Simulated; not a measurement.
# Charge state 0 of V_N in GaN (P6_3mc)

How does the lattice of GaN (P6_3mc) respond to V_N at charge 0, and which states lie at the filling edge? The model is a cell of 72 host atoms with 1 N taken out.

Main program and level: unnamed code; plane-wave PAW DFT, r2SCAN and HSE06; relaxation and single points of a defect supercell.

### 1. Set-up

The cell holds 71 atoms: 36 Ga and 35 N. Cell: a = 9.550 Å, b = 9.550 Å, c = 10.368 Å, α = 90.0°, β = 90.0°, γ = 120.0°. It derives from GaN (space group P6_3mc). Nearest the centre at fractional (0.556, 0.444, 0.438): Ga57 at 1.95 Å, Ga26 at 1.95 Å, Ga34 at 1.95 Å, Ga33 at 1.95 Å, N59 at 3.18 Å, N28 at 3.18 Å, N35 at 3.18 Å, N32 at 3.18 Å.

Structure file:

```xyz
71
Lattice="9.5498 0.0000 0.0000 -4.7749 8.2704 0.0000 0.0000 0.0000 10.3677" Properties=species:S:1:pos:R:3 pbc="T T T"
Ga    1.5916    0.9189    2.5873
Ga    0.0000    1.8378    5.1792
N     1.5916    0.9189    4.5405
N     0.0000    1.8378    1.9486
Ga    1.5916    0.9189    7.7711
Ga    0.0000    1.8378   10.3630
N     1.5916    0.9189    9.7243
N     0.0000    1.8378    7.1324
Ga    0.0000    3.6757    2.5873
Ga   -1.5917    4.5947    5.1792
N     0.0000    3.6757    4.5405
N    -1.5917    4.5947    1.9486
Ga    0.0000    3.6757    7.7711
Ga   -1.5917    4.5947   10.3630
N     0.0000    3.6757    9.7243
N    -1.5917    4.5947    7.1324
Ga   -1.5917    6.4325    2.5873
Ga   -3.1833    7.3515    5.1792
N    -1.5917    6.4325    4.5405
N    -3.1833    7.3515    1.9486
Ga   -1.5917    6.4325    7.7711
Ga   -3.1833    7.3515   10.3630
N    -1.5917    6.4325    9.7243
N    -3.1833    7.3515    7.1324
Ga    4.7750    0.9189    2.5873
Ga    3.1832    1.8378    5.1792
N     4.7750    0.9189    4.5405
N     3.1832    1.8378    1.9486
Ga    4.7750    0.9189    7.7711
Ga    3.1832    1.8378   10.3630
N     4.7750    0.9189    9.7243
N     3.1832    1.8378    7.1324
Ga    3.1833    3.6757    2.5873
Ga    1.5916    4.5947    5.1792
N     1.5916    4.5947    1.9486
Ga    3.1833    3.6757    7.7711
Ga    1.5916    4.5947   10.3630
N     3.1833    3.6757    9.7243
N     1.5916    4.5947    7.1324
Ga    1.5917    6.4325    2.5873
Ga    0.0000    7.3515    5.1792
N     1.5917    6.4325    4.5405
N     0.0000    7.3515    1.9486
Ga    1.5917    6.4325    7.7711
Ga    0.0000    7.3515   10.3630
N     1.5917    6.4325    9.7243
N     0.0000    7.3515    7.1324
Ga    7.9582    0.9189    2.5873
Ga    6.3666    1.8378    5.1792
N     7.9582    0.9189    4.5405
N     6.3666    1.8378    1.9486
Ga    7.9582    0.9189    7.7711
Ga    6.3666    1.8378   10.3630
N     7.9582    0.9189    9.7243
N     6.3666    1.8378    7.1324
Ga    6.3666    3.6757    2.5873
Ga    4.7749    4.5947    5.1792
N     6.3666    3.6757    4.5405
N     4.7749    4.5947    1.9486
Ga    6.3666    3.6757    7.7711
Ga    4.7749    4.5947   10.3630
N     6.3666    3.6757    9.7243
N     4.7749    4.5947    7.1324
Ga    4.7749    6.4325    2.5873
Ga    3.1833    7.3515    5.1792
N     4.7749    6.4325    4.5405
N     3.1833    7.3515    1.9486
Ga    4.7749    6.4325    7.7711
Ga    3.1833    7.3515   10.3630
N     4.7749    6.4325    9.7243
N     3.1833    7.3515    7.1324
```

Known beforehand: the electronic dielectric constant, (5.83, 5.83, 6.02), and the static one, (10.10, 10.10, 11.19), computed on the host (DFPT, PBEsol).

The cell's shortest repeat is 9.5 Å.

The run is spin-polarised, with the moment locked to 1 μB.

### 2. Geometry, r2SCAN

Random displacements of about 0.05 Å break the site symmetry at the start, so that the relaxation can reach a distorted minimum if there is one. Forces are taken at one point at (¼, ¼, ¼). The electron count is odd, so at least one spin is unpaired; this run locks the moment at 1 μB.

The input, q0_M1.relax/input.yaml:

```yaml
crystal:
  lattice:
    - [3.18327261, 0.0, 0.0]
    - [-1.5916363, 2.75679494, 0.0]
    - [0.0, 0.0, 5.18383173]
  atoms:
    - { symbol: Ga, position: [0.666667, 0.333333, 0.499106] }
    - { symbol: Ga, position: [0.333333, 0.666667, 0.999106] }
    - { symbol: "N", position: [0.666667, 0.333333, 0.875894] }
    - { symbol: "N", position: [0.333333, 0.666667, 0.375894] }
  supercell: [3, 3, 2]
  defects: [{ vacancy: 34 }]
basis:
  ecutwfc: 500
  xc_grid: 2
hamiltonian:
  xc: r2scan
  pseudopotentials: { kind: paw, paw: { folder: soft_1 } }
kpoints:
  mp_grid: { grid: [1, 1, 1], shift: [0.25, 0.25, 0.25] }
magnetization:
  spin_polarized: true
  initial_magnetization: 1
  spin_locking: { lock_magnetization: hard }
scf:
  occupations: { method: fixed }
  max_iter: 80
output:
  forces: true
  charged_corrections:
    epsilon: [5.83, 5.83, 6.02]
    static_epsilon: [10.1, 10.1, 11.19]
    defect_position: [0.555556, 0.444444, 0.437947]
relax:
  f_tol: 0.02
  max_steps: 60
  random_displacement: { amplitude: 0.05, seed: 2138 }
checkpoint:
  write: "../q0_M1.relax.run"
  compress: false
  write_wavefunctions: true
  write_every: 100000
```

Command:

```console
$ dft run input.yaml --threads 32 --pin off --max-ram 84787MiB --backend cuda --events-out ev --progress --plain --runs-dir out --max-vram 78GiB
```

Numbers of over 12 decimals in the logs are rounded to 6 here.

Output:

```text
[... repeated set-up lines and file paths are left out, and long positions are rounded to six places ...]
Warning: This run holds its total moment fixed (magnetization.spin_locking.lock_magnetization: hard) and mixes its density by anderson or broyden (scf.mixing.algorithm, typed or taken by auto). [...]
Engine: dft, aarch64-unknown-linux-gnu
Pseudopotentials: kind: paw
Pseudopotential: Ga, paw, valence charge 13, recommended cutoff 500 eV (meta_gga), soft_1/Ga.paw
Pseudopotential: N, paw, valence charge 5, recommended cutoff 500 eV (meta_gga), soft_1/N.paw
Functional definition: r2SCAN
  parameter k0 = 0.174
  parameter k1 = 0.065
  parameter a1 = 4.9479
  exchange = r2scan_x(k0 = k0, k1 = k1, a1 = a1)
  correlation = r2scan_c
[...]
Crystal: 71 atoms, lattice volume = 818.845 Å³
Basis set: ecut = 500 eV, 20899 PW (Γ), exchange–correlation on 144×144×160 points (8 copies of the dense FFT grid, shifted against one another)
Bands: 393, of which v1, the nominal top of the filled ones, is band 322 counted from 1 (321 counted from 0)
Symmetry: 1 space group operations
k-points: 1
Non-local potential: Ga, projectors of the file, l = 0: 2, l = 1: 2, l = 2: 3, l = 3: 1
Non-local potential: N, projectors of the file, l = 0: 2, l = 1: 2, l = 2: 1
PAW form: soft (Blöchl's): semilocal exchange-correlation on the pseudo side does not see the compensation charge
PAW frozen core: Ga, regenerated for the run's functional (the file was generated under x = pbe(κ = 0.804, μ = 0.219515), c = pbe(β = 0.066725))
PAW frozen core: N, regenerated for the run's functional (the file was generated under x = pbe(κ = 0.804, μ = 0.219515), c = pbe(β = 0.066725))
PAW one-centre angular grid: Ga, 590 points (default); XC on 160 Gauss nodes
PAW one-centre angular grid: N, 302 points (default); XC on 160 Gauss nodes
Initial density: superposition of atomic densities (chi_scale 0.1, normalization cell, long waves kept (reshape's long-wave potential 0.25 eV rms))
Starting moments: Σ|m| = 1 μB on 71 of 71 sites
Initial wavefunctions: pseudopotential atomic-orbital guess
[...]
Functional: x = r2scan, c = r2scan; τ floored in thin density (d = 2e-4 eV/Å³)
SCF iter   1: F=—  HF=-149976.487488 eV  |Δ(HF+E_count)|=         —  Δρ=5.76e-2 (↑5.57e-2 ↓5.76e-2)  dr2=8.49e1  dr2_τ=2.47e0  dr2_m=5.36e-2  M=1.000 μB ∫|m|=1.049 μB  Hψ=2070
preconditioner: auto → Resta (q_TF=auto, 2.621 Å⁻¹)  ε∞=4.4  [insulator: Δε(μ)=0.331 eV  Ē_g=17.817 eV  n_scr=236 (ndim 8)  ℏωp=32.9 eV  f_vac=0.000  ε∞_Penn≈4.4]
spin=Collinear: Resta preconditioning applied to the charge; magnetization (m = ρ↑ − ρ↓) channel mixes plain (no charge-response kernel on spin).
SCF iter   2: F=—  HF=-149962.919461 eV  |Δ(HF+E_count)|=    1.36e1  Δρ=3.62e-2 (↑3.62e-2 ↓3.59e-2)  dr2=3.05e1  dr2_τ=1.24e-1  dr2_m=3.60e-3  M=1.000 μB ∫|m|=1.215 μB  Hψ=1488  κ⁻¹=1.0e0(r=1)
[...]
SCF iter  14: F=-149960.524145 eV  HF=-149960.524145 eV  |Δ(HF+E_count)|=   5.43e-7  Δρ=5.87e-6 (↑5.87e-6 ↓5.34e-6)  dr2=7.96e-7  dr2_τ=2.80e-9  dr2_m=2.04e-8  M=1.000 μB ∫|m|=1.218 μB  Hψ=1680
SCF 1 converged in 14 iterations: F = -149960.524145 eV  dr2 = 7.96e-7
  greatest PAW one-centre occupation: 0.994 electrons in one spin orbital (limit 2), on the Ga atom at site 20 (counted from 0), in its partial waves of l = 2
relax step   1: F+E_penalty+E_count = -149960.52414468 eV  Δ(F+E_penalty+E_count) = +0.000e0 eV  max|allowed force component| = 1.690e0 eV/Å  Δτ_max = 0.0000 Å  (14 SCF iters, dr2 threshold 1.00e-5 eV, accepted)
[...]
Starting moments: Σ|m| = 1 μB on 71 of 71 sites; this step starts from the density that it was given
[...]
iter 1 solved again at ethr=6.83e-5 eV; its pass at ethr=3.10e-3 eV (dr2=4.39e-1 eV) is discarded
SCF iter   1: F=—  HF=-149961.464535 eV  |Δ(HF+E_count)|=         —  Δρ=6.24e-3 (↑5.74e-3 ↓6.24e-3)  dr2=4.41e-1  dr2_τ=2.61e-1  dr2_m=2.44e-3  M=1.000 μB ∫|m|=1.205 μB  Hψ=2359
[...]
SCF 2 converged in 8 iterations: F = -149961.821353 eV  dr2 = 1.63e-5
[...]
SCF 3 converged in 8 iterations: F = -149962.192431 eV  dr2 = 8.66e-6
[...]
SCF 4 converged in 9 iterations: F = -149962.304791 eV  dr2 = 1.10e-5
[...]
SCF 5 converged in 8 iterations: F = -149962.382688 eV  dr2 = 3.78e-6
[...]
SCF 6 converged in 9 iterations: F = -149962.401066 eV  dr2 = 6.70e-7
[...]
SCF 7 converged in 8 iterations: F = -149962.403901 eV  dr2 = 1.08e-7
[...]
SCF iter   8: F=-149962.404374 eV  HF=-149962.404374 eV  |Δ(HF+E_count)|=   5.20e-8  Δρ=1.13e-6 (↑1.13e-6 ↓1.06e-6)  dr2=2.95e-8  dr2_τ=1.98e-10  dr2_m=6.10e-10  M=1.000 μB ∫|m|=1.192 μB  Hψ=2080
SCF 8 converged in 8 iterations: F = -149962.404374 eV  dr2 = 2.95e-8
relax step   8: F+E_penalty+E_count = -149962.40437363 eV  Δ(F+E_penalty+E_count) = -4.725e-4 eV  max|allowed force component| = 8.472e-3 eV/Å  Δτ_max = 0.0058 Å  (8 SCF iters, accepted)
[...]
NSCF: frozen V_eff on 1 k-points
the band table was solved once a step of the walk had ended and its energy, with any forces and stress, was formed, with the checks that follow a solve (3721 applications of the Hamiltonian). They found nothing against the state; [...]
[...]
iter 1 solved again at ethr=4.68e-12 eV; its pass at ethr=3.10e-3 eV (dr2=3.01e-8 eV) is discarded
SCF iter   1: F=—  HF=-149962.404374 eV  |Δ(HF+E_count)|=         —  Δρ=1.13e-6 (↑1.13e-6 ↓1.06e-6)  dr2=2.95e-8  dr2_τ=1.98e-10  dr2_m=6.12e-10  M=1.000 μB ∫|m|=1.192 μB  Hψ=2823
[...]
SCF iter   2: F=-149962.404374 eV  HF=-149962.404374 eV  |Δ(HF+E_count)|=   3.89e-8  Δρ=7.98e-7 (↑7.98e-7 ↓7.77e-7)  dr2=1.70e-8  dr2_τ=8.18e-11  dr2_m=9.66e-11  M=1.000 μB ∫|m|=1.192 μB  Hψ=1650
SCF 9 converged in 2 iterations: F = -149962.404374 eV  dr2 = 1.70e-8
[...]
NSCF: frozen V_eff on 1 k-points
the band table was solved once a step of the walk had ended and its energy, with any forces and stress, was formed, with the checks that follow a solve (2887 applications of the Hamiltonian). They found nothing against the state; [...]
SCF converged after 2 iterations
Stability not checked: this state was not tested for a lower state beside it, because the mixer in use, unlike msr1, does not test its closes by its own steps (another_mixer; see scf.mixing.algorithm and scf.lower_state_search)
Magnetization: 1.0000 μB (322.0000 up, 321.0000 down)
Absolute magnetization: 1.1811 μB (∫|ρ↑−ρ↓|, with the PAW one-centre terms)
Spin contamination: 0.0081 ħ² per cell (⟨S²⟩ above its minimum at these occupations)
Per-site moments (μB) at R_I (Å): [(-0.000727565, 0.801339), (-0.000124691, 0.801587), (0.023780, 0.798233), [... 6 left out ...]
Free energy (F): -149962.404374 eV
Harris-Foulkes:  -149962.404374 eV  (|F-HF|=3.73e-8)
Internal energy: -149962.404374 eV  (E = F + TS)
E sigma→0 (E₀):  -149962.404374 eV
Fermi energy:    11.380797 (↑ 11.380797, ↓ 9.158625) eV
--- Per-component energies (eV) ---
  E_band       = -617.095794
  E_kinetic    = 8520.475824
  E_local      = -51057.241425  (includes V_loc(G=0)·N_el)
  E_nonlocal   = -1949.249572
  E_hartree    = 32396.967729
  E_xc         = -4110.277474
  E_vxc        = -4955.517130  (∫ρ·V_xc dr)
  E_paw        = -76952.358999  (= ΣΔE_a)
  E_vpaw       = -16239.637295  (= ΣTr[D̂ρ^β])
  E_aug_tail   = 0.000840  (compensation charges beyond the density's cutoff)
  E_vtau       = 270.137874  (kinetic-family band-sum trace: ∫τ·v_τ [+ j·A + Jᵃ·Aᵃ] dr)
  E_ewald      = -56786.176175
  E_core_change = -24.545120  (= ΣΔE_core)
  E_smearing   = -0.000000  (= −TS)
  E_closure    = 0.000000  (closes the sum)
  Σ components = -149962.404374   (vs F -149962.404374, Δ=0.00e0)
--- Forces (eV/Å), atoms counted from 1 ---
  atom   1  Ga     0.00307137    -0.00129991     0.00042889
  atom   2  Ga     0.00329928    -0.00419122     0.00158678
  [... 4 atoms left out ...]
  [... 65 more lines of this table ...]
  max |Σ_I F_I| component: 4.45e-3 eV/Å
--- Band table (eV) ---
  k-point 0 ↑: bands = ["-7.1960", "-6.9928", "-6.9728", "-6.9103", "-6.7543", "-6.7397", "-6.5981", "-6.5921", "-6.5647", "-6.5077", [... rest cut ...]
  k-point 0 ↓: bands = ["-7.1834", "-6.9850", "-6.9579", "-6.8953", "-6.7464", "-6.7169", "-6.5883", "-6.5816", "-6.5532", "-6.4903", [... rest cut ...]
--- Relaxed structure (8 steps of the walk, 8 accepted, 0 SCFs on fresh bases) ---
  F+E_penalty+E_count = -149962.40437363 eV   max|allowed force component| = 8.472e-3 eV/Å
  atoms:
    - { symbol: Ga, position: [0.218128, 0.106463, 0.249110] }
    - { symbol: Ga, position: [0.112557, 0.224066, 0.499671] }
    [... 4 atoms left out ...]
  [... 65 more lines of this table ...]
```

The job ended after 11 s (1 × NVIDIA GB200 with 32 threads of Arm Neoverse V2, shared host; peak memory 2.4 GiB; 38 s of CPU time).

Relaxation path:

| step | energy less that of the first step (eV) | largest force component (eV/Å) |
| --- | --- | --- |
| 1 | 0.0000 | 1.6903 |
| 2 | -1.2972 | 0.8293 |
| 3 | -1.6683 | 0.8126 |
| 4 | -1.7806 | 0.4916 |
| 5 | -1.8585 | 0.1485 |
| 6 | -1.8769 | 0.0721 |
| 7 | -1.8798 | 0.0355 |
| 8 | -1.8802 | 0.0085 |

The atoms that moved most (Å, from the sites as typed, ahead of the random displacement, the mean shift of all atoms taken out):

| atom | dx | dy | dz | length |
| --- | --- | --- | --- | --- |
| Ga26 | -0.019 | 0.057 | -0.129 | 0.143 |
| Ga33 | -0.022 | -0.118 | 0.068 | 0.137 |
| Ga57 | -0.110 | 0.065 | 0.039 | 0.134 |
| Ga34 | 0.124 | 0.040 | 0.014 | 0.131 |
| N28 | -0.001 | -0.078 | -0.043 | 0.089 |
| N32 | 0.002 | 0.034 | -0.080 | 0.087 |
| N59 | -0.044 | -0.039 | 0.050 | 0.077 |
| N58 | -0.061 | 0.035 | 0.022 | 0.074 |

The largest force component ends at 0.0085 eV/Å, within the tolerance of 0.02 eV/Å. The energy fell by 1.88 eV, counted from the randomly displaced start.

The atoms nearest to the centre after the run:

| atom | distance (Å) |
| --- | --- |
| Ga26 | 1.857 |
| Ga34 | 1.875 |
| Ga33 | 1.884 |
| Ga57 | 1.901 |
| N59 | 3.095 |
| N32 | 3.100 |
| N58 | 3.118 |
| N35 | 3.127 |
| N11 | 3.130 |
| N27 | 3.181 |

### 3. Levels and charges at this geometry

Defect states can disperse in a cell of this size, so the energy is taken again at a 2×2×2 shifted mesh, on the relaxed structure. This run also reports how far each state near the gap is spread, and the spin density at the nuclei.

The sampling is now a 2×2×2 shifted mesh.

The input, q0_M1.semi/input.yaml:

```yaml
crystal:
  checkpoint: "../q0_M1.relax.run"
  host: checkpoint
basis:
  ecutwfc: 500
  xc_grid: 2
hamiltonian:
  xc: r2scan
  pseudopotentials: { kind: paw, paw: { folder: soft_1 } }
kpoints:
  mp_grid: { grid: [2, 2, 2], shift: [0.5, 0.5, 0.5] }
magnetization:
  spin_polarized: true
  initial_magnetization: 1
  spin_locking: { lock_magnetization: hard }
scf:
  occupations: { method: fixed }
  max_iter: 80
output:
  forces: true
  charged_corrections:
    epsilon: [5.83, 5.83, 6.02]
    static_epsilon: [10.1, 10.1, 11.19]
    defect_position: [0.555556, 0.444444, 0.437947]
  eigenvalues: true
  eigenstates: { localisation: true }
  efg: {}
checkpoint:
  read: "../q0_M1.relax.run"
  write: "../q0_M1.semi.run"
  compress: false
  write_wavefunctions: false
  write_every: 100000
```

Output:

```text
[...]
crystal.checkpoint: the structure is that of <dir>, a `relax` run, at its step 8: its result, under r2scan at a charge of 0 e; 71 atoms read, 0 with a starting moment; crystal.structure_sha256 for this input is
[...]
device memory: the entry about to start is reckoned to put 25.0 GiB on a device that reports 172.2 GiB free (of which the cap on the GPU budget leaves the run 78.0 GiB)
GPU FFT provider: cuFFT
GPU libraries: cuBLAS 13.8.1, cuFFT 12.4.0, cuSOLVER 12.3.2
GPU matrix products: emulated (plane waves: as basis.precision tells), large ones in fixed point in workspaces of 1.00 GiB
Crystal: 71 atoms, lattice volume = 818.845 Å³
Basis set: ecut = 500 eV, 20899 PW (Γ), exchange–correlation on 144×144×160 points (8 copies of the dense FFT grid, shifted against one another)
Bands: 393, of which v1, the nominal top of the filled ones, is band 322 counted from 1 (321 counted from 0)
Symmetry: 1 space group operations
[...]
k-points: 4 of 8 (time reversal used)
[...]
Stability of the state it starts from, as read at its close in the collinear treatment: not read, because the mixer in use, unlike msr1, does not test its closes by its own steps (another_mixer); its run was given moments
[...]
GPU buffer pool allocated for 414720 grid points (all kernels)
GPU transforms: local potential: pruned to the plane-wave sphere, on 72×72×75; band sums: pruned to the plane-wave sphere, on 72×72×80
[...]
SCF iter  11: F=-149960.954787 eV  HF=-149960.954787 eV  |Δ(HF+E_count)|=   9.87e-9  Δρ=1.10e-6 (↑1.10e-6 ↓1.10e-6)  dr2=2.00e-8  dr2_τ=1.46e-10  dr2_m=2.83e-10  M=1.000 μB ∫|m|=1.174 μB  Hψ=8038
SCF 1 converged in 11 iterations: F = -149960.954787 eV  dr2 = 2.00e-8
[...]
this state was not tested for a lower state beside it, because the mixer in use, unlike msr1, does not test its closes by its own steps (another_mixer; see scf.mixing.algorithm and scf.lower_state_search)
SCF converged after 11 iterations
Magnetization: 1.0000 μB (322.0000 up, 321.0000 down)
Absolute magnetization: 1.1662 μB (∫|ρ↑−ρ↓|, with the PAW one-centre terms)
[...]
Per-site moments (μB) at R_I (Å): [(-0.000635846, 0.801339), (-3.206733524735608e-5, 0.801587), (0.028227, 0.798233), [... 6 left out ...]
Free energy (F): -149960.954787 eV
[...]
Internal energy: -149960.954787 eV  (E = F + TS)
E sigma→0 (E₀):  -149960.954787 eV
Fermi energy:    11.673511 (↑ 11.673511, ↓ 9.206750) eV
[...]
--- Forces (eV/Å), atoms counted from 1 ---
  atom   1  Ga     0.02648007     0.02180987    -0.13407655
  atom   2  Ga    -0.06302295     0.05311611     0.05128032
  [... 4 atoms left out ...]
  [... 65 more lines of this table ...]
  max |Σ_I F_I| component: 4.84e-3 eV/Å
--- PAW observables at the nuclei: V_zz in 10²¹ V/m², potentials from the cell's mean, atoms counted from 1 ---
  [...]
--- Band table (eV; the first three rows and the last of 8) ---
[...]
```

Elapsed: 8.4 s, on 1 × NVIDIA GB200 with 32 threads; peak memory 2.4 GiB.

Under r2SCAN at a 2×2×2 shifted mesh the largest force component on this structure is 0.14 eV/Å, so it isn't at rest in these settings.

From eigenstates.tsv, first k-point; energies on the run's zero. The participation number counts the atoms that a state is spread over, of 71; bands count from 0.

| spin | band | energy (eV) | occupation | participation | largest share on | share |
| --- | --- | --- | --- | --- | --- | --- |
| down | 315 | 8.707 | 1.00 | 41.7 | N38 | 0.05 |
| down | 316 | 8.728 | 1.00 | 44.1 | N31 | 0.04 |
| down | 317 | 8.794 | 1.00 | 41.3 | N16 | 0.04 |
| down | 318 | 8.964 | 1.00 | 44.8 | N54 | 0.04 |
| down | 319 | 9.015 | 1.00 | 45.6 | N54 | 0.03 |
| down | 320 | 9.161 | 1.00 | 22.1 | Ga26 | 0.09 |
| down | 321 | 12.229 | 0.00 | 12.7 | Ga57 | 0.18 |
| down | 322 | 12.738 | 0.00 | 12.7 | Ga34 | 0.20 |
| down | 323 | 12.805 | 0.00 | 13.9 | Ga26 | 0.15 |
| down | 324 | 13.521 | 0.00 | 65.6 | Ga57 | 0.04 |
| down | 325 | 14.185 | 0.00 | 60.3 | Ga14 | 0.03 |
| up | 316 | 8.712 | 1.00 | 45.2 | N31 | 0.04 |
| up | 317 | 8.783 | 1.00 | 41.5 | N43 | 0.04 |
| up | 318 | 8.931 | 1.00 | 45.3 | N66 | 0.05 |
| up | 319 | 8.986 | 1.00 | 48.7 | N28 | 0.03 |
| up | 320 | 9.053 | 1.00 | 42.8 | Ga26 | 0.05 |
| up | 321 | 11.392 | 1.00 | 11.8 | Ga57 | 0.17 |
| up | 322 | 12.576 | 0.00 | 13.6 | Ga34 | 0.17 |
| up | 323 | 12.696 | 0.00 | 13.8 | Ga26 | 0.16 |
| up | 324 | 13.455 | 0.00 | 67.5 | Ga57 | 0.02 |
| up | 325 | 14.164 | 0.00 | 60.8 | Ga14 | 0.03 |
| up | 326 | 14.256 | 0.00 | 61.3 | N38 | 0.03 |

Under r2SCAN at the first k-point of a 2×2×2 shifted mesh, the highest filled state is spin up, spread over 12 of 71 atoms, and the lowest empty one, 0.84 eV above it, is spin down, spread over 13 of 71 atoms.

The largest moments in the atoms' spheres: N28 0.06, N63 0.04, N66 0.04, Ga57 0.03, N42 0.03, Ga33 0.03 μB.

Contact couplings A = (2/3) μ0 ge μB gN μN ρs / (2S h), for each element's most abundant magnetic isotope:

| atom | isotope | distance from the centre (Å) | contact spin density (e/Å³) | A (MHz) |
| --- | --- | --- | --- | --- |
| Ga57 | 69Ga | 1.90 | 6.05 | 965.1 |
| Ga33 | 69Ga | 1.88 | 5.83 | 929.1 |
| Ga26 | 69Ga | 1.86 | 4.15 | 661.3 |
| Ga34 | 69Ga | 1.87 | 3.89 | 620.3 |
| Ga18 | 69Ga | 4.90 | 0.693 | 110.5 |
| Ga30 | 69Ga | 4.93 | 0.511 | 81.5 |
| Ga41 | 69Ga | 4.90 | 0.498 | 79.5 |
| Ga13 | 69Ga | 4.54 | 0.243 | 38.7 |
| Ga60 | 69Ga | 4.55 | 0.220 | 35.0 |
| N28 | 14N | 3.25 | 0.711 | 34.0 |

(Continued in part 2 of 2.)

[Logs are printed without paths, hosts, clocks, repeated set-up lines and the standing remarks that a program may print on its own settings, such as how far it seeks lower states.]

[Hosts, paths, dates, database ids (printed as entryN), source tags and the programs' standing remarks are cut or masked in the printed files.]

[A defect's name tells the site on which it was built; relaxed atoms can leave that site.]

[For some hosts the program warned that the k-mesh of the response run may be too coarse for force constants and the static dielectric constant; such warnings are not shown here.]
